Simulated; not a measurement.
# BP (F-43m): V_B, q = +1, part 2 of 2

One charge state (+1) of a vacancy in BP (F-43m), run in a cell of 54 host atoms with 1 B taken out.

Plane-wave PAW DFT, r2SCAN; relaxation and single points of a defect supercell at fixed charge in a uniform background.

So far: Set-up; Relaxation, r2SCAN.

**3. Single point on the relaxed structure**

Level of this step: plane-wave PAW DFT, r2SCAN; single point of a charged defect supercell on the structure relaxed with r2SCAN.

This run also reports how far each state near the gap is spread.

File qp1.point/input.yaml:

```yaml
crystal:
  checkpoint: "../qp1.relax.run"
  host: checkpoint
total_charge: 1
basis:
  ecutwfc: 500
  xc_grid: 2
hamiltonian:
  xc: r2scan
kpoints:
  mp_grid: { grid: [2, 2, 2], shift: [0.5, 0.5, 0.5] }
scf:
  occupations: { method: fixed }
  max_iter: 80
output:
  forces: true
  eigenvalues: true
  charged_corrections:
    epsilon: 9.31
    static_epsilon: 9.42
    defect_position: [0.666667, 0.333333, 0.666667]
  eigenstates: { localisation: true }
  populations: true
checkpoint:
  read: "../qp1.relax.run"
  write: "../qp1.point.run"
  compress: false
  write_wavefunctions: false
  write_every: 100000
```

Started as:

```bash
$ dft run input.yaml --threads 4 --pin off --max-ram 7536MiB --backend cpu --events-out ev --progress --plain --runs-dir out
```

Numbers of over 12 decimals in the logs are rounded to 6 here.

The program printed:

```text
[...]
crystal.checkpoint: the structure is that of <dir>, a `relax` run, at its step 7: its result, under r2scan at a charge of 1 e; 53 atoms read, 0 with a starting moment; crystal.structure_sha256 for this input is
[...]
Crystal: 53 atoms, lattice volume = 630.197 Å³
Basis set: ecut = 500 eV, 16049 PW (Γ), exchange–correlation on 144×144×144 points (8 copies of the dense FFT grid, shifted against one another)
Bands: 159, of which v1, the nominal top of the filled ones, is band 106 counted from 1 (105 counted from 0)
Symmetry: 1 space group operations
[...]
k-points: 4 of 8 (time reversal used)
[...]
SCF iter   1: F=—  HF=-24599.263914 eV  |F-HF|=—  |Δ(HF+E_count)|=         —  Δρ=1.80e-6  dr2=2.09e-8  dr2_τ=3.41e-10  ethr=3.12e-11  ⟨swp⟩=3.0  Hψ=1489  notcnv=0
[...]
SCF iter   2: F=-24599.263914 eV  HF=-24599.263914 eV  |F-HF|=9.51e-9  |Δ(HF+E_count)|=   1.30e-8  Δρ=1.20e-6  dr2=9.44e-9  dr2_τ=1.23e-10  ethr=9.85e-12  ⟨swp⟩=4.0  Hψ=1220  notcnv=0
SCF 1 converged in 2 iterations: F = -24599.263914 eV  dr2 = 9.44e-9
[...]
SCF converged after 2 iterations
Free energy (F): -24599.263914 eV
[...]
Internal energy: -24599.263914 eV  (E = F + TS)
E sigma→0 (E₀):  -24599.263914 eV
Fermi energy:    9.163861 eV
[...]
--- Forces (eV/Å), atoms counted from 1 ---
  atom   1  B      0.00234368     0.00253920     0.00196727
  atom   2  P      0.00027378     0.00159374    -0.00535548
  [... 6 atoms left out ...]
  atom   9  B      0.00063504     0.00150860    -0.00260802
  [... 12 atoms left out ...]
  atom  22  P      0.00452157     0.00800501     0.01452238
  [... 1 atom left out ...]
  atom  24  P     -0.01598338    -0.01013999     0.00235632
  atom  25  B      0.00218886    -0.00004796     0.00245881
  [... 2 atoms left out ...]
  atom  28  P      0.00418970     0.00206396    -0.00746944
  atom  29  B     -0.00204855    -0.00151233    -0.00024861
  [... 5 atoms left out ...]
  atom  35  B     -0.00281648     0.00479824     0.00229021
  [... 4 atoms left out ...]
  atom  40  P      0.00735044    -0.01365910     0.00147824
  [... 4 atoms left out ...]
  atom  45  B      0.00088639    -0.00017935    -0.00254844
  [... 4 atoms left out ...]
  atom  50  B     -0.00031304     0.00433929    -0.00025606
  [... 3 atoms left out ...]
  max |Σ_I F_I| component: 2.85e-3 eV/Å
--- Charged-cell corrections in eV (Makov–Payne, q = +1.000 e, ε = 9.310 of the electrons, 9.420 with the ions) ---
[...]
E_corr1          = +0.260527  (monopole, q²α_M/2εL)
  F Makov-Payne    = n/a  (the rows are of the electrons' constant alone; dft place-levels tells what screens the charge)
[...]
--- Band table (eV) ---
[...]
[... further k-points left out ...]
--- Löwdin populations: 53 sites ---
  site symbol       q [e]
     0      B      3.6792
     1      P      4.2137
  [... 6 atoms left out ...]
     8      B      3.6634
  [... 12 atoms left out ...]
    21      P      4.3958
  [... 1 atom left out ...]
    23      P      4.4169
    24      B      3.6636
  [... 2 atoms left out ...]
    27      P      4.4179
    28      B      3.6675
  [... 5 atoms left out ...]
    34      B      3.6631
  [... 4 atoms left out ...]
    39      P      4.4173
  [... 4 atoms left out ...]
    44      B      3.6672
  [... 4 atoms left out ...]
    49      B      3.6635
  [... 3 atoms left out ...]
  spilling = 0.008471 (of n_electrons = 212.000000)
```

The job ended after 20 s (4 threads of Arm Neoverse V2, shared host; peak memory 2.5 GiB; 78 s of CPU time).

From eigenstates.tsv, first k-point; energies on the run's zero. The participation number counts the atoms that a state is spread over, of 53; bands count from 0.

```tsv
spin	band	energy (eV)	occupation	participation	largest share on	share
both	100	7.735	2.00	45.3	P42	0.04
both	101	7.736	2.00	45.3	P46	0.04
both	102	7.819	2.00	41.4	P47	0.04
both	103	8.469	2.00	41.0	P28	0.05
both	104	8.469	2.00	41.0	P40	0.04
both	105	9.164	2.00	6.9	P22	0.35
both	106	9.782	0.00	10.5	P24	0.22
both	107	9.782	0.00	10.5	P40	0.25
both	108	11.025	0.00	52.1	P18	0.02
both	109	11.027	0.00	52.1	P8	0.02
both	110	11.037	0.00	51.5	P18	0.03
```

Under r2SCAN at the first k-point of a 2×2×2 shifted mesh, the highest filled state is spread over 7 of 53 atoms, and the lowest empty one, 0.62 eV above it, is spread over 11 of 53 atoms.

Löwdin populations of the atoms near the centre, and their excess over far atoms of the same element, which can also hold differences between inequivalent host sites (the log counts sites from 0):

```tsv
atom	distance from the centre (Å)	electrons	excess
P28	2.03	4.418	0.199
P40	2.04	4.417	0.199
P24	2.04	4.417	0.198
P22	2.07	4.396	0.177
B50	3.19	3.663	-0.016
B35	3.19	3.663	-0.017
B9	3.19	3.663	-0.016
B45	3.19	3.667	-0.013
```

From the caveats of place-levels on the r2SCAN run of this state at a 2×2×2 shifted mesh, each cut to its opening words:

- charge +1: its alignment with the host at atomic sites is doubtful: the mean over the far sites moves by -0.2032 eV from their farther parts to their nearer, more than [...]

**4. Outcome**

| Item | Value |
| --- | --- |
| charge | +1 |
| total moment | none, the run has no spin polarisation |
| energy gained in the first finished relaxation of this state as set up | 1.55 eV, from the randomly displaced start |
| largest displacement from the ideal sites | 0.11 Å |
| atoms nearest to the centre | P 2.03, P 2.04, P 2.04, P 2.07, B 3.19, B 3.19, B 3.19, B 3.19, B 3.20, B 3.20, B 3.20, B 3.20, B 3.20, B 3.20 Å |
| correction by place-levels, image charge and alignment (r2SCAN) | -0.08 eV |
| highest filled state at the first k-point | spread over 7 of 53 atoms |
| lowest empty state at the first k-point | 0.62 eV above it, spread over 11 of 53 atoms |

In words: At charge +1 the cell relaxes by 1.55 eV from its start (a figure that depends in part on that start) in its first finished relaxation; after the last one (r2SCAN) atoms stand up to 0.11 Å from the ideal sites; at the first k-point the highest filled state is spread over 7 of 53 atoms and the lowest empty one lies 0.62 eV above it. place-levels (r2SCAN) holds charge +1 at 0 μB (lowest) and 2 μB (0.49 eV over the lowest), and puts (+1/0) at 0.25 eV above the valence top, with a gap of 1.41 eV. The energy fell by 1.552 eV from the randomly displaced start; against the sites as typed, P22 ends farthest off, by 0.11 Å, once the mean shift is taken out. Against a neutral run at the same places, place-levels reads the difference in charge as narrow (1.35 Å where it is widest against the cell, wide from 1.36 Å); the carrier so read can be that of either run. Limits: r2SCAN makes the gap too small and tends to spread out bound carriers.

[Logs are printed without paths, hosts, clocks, repeated set-up lines and the standing remarks that a program may print on its own settings, such as how far it seeks lower states.]

[Hosts, paths, dates, database ids (printed as entryN), source tags and the programs' standing remarks are cut or masked in the printed files.]

[A defect's name tells the site on which it was built; relaxed atoms can leave that site.]

[For some hosts the program warned that the k-mesh of the response run may be too coarse for force constants and the static dielectric constant; such warnings are not shown here.]
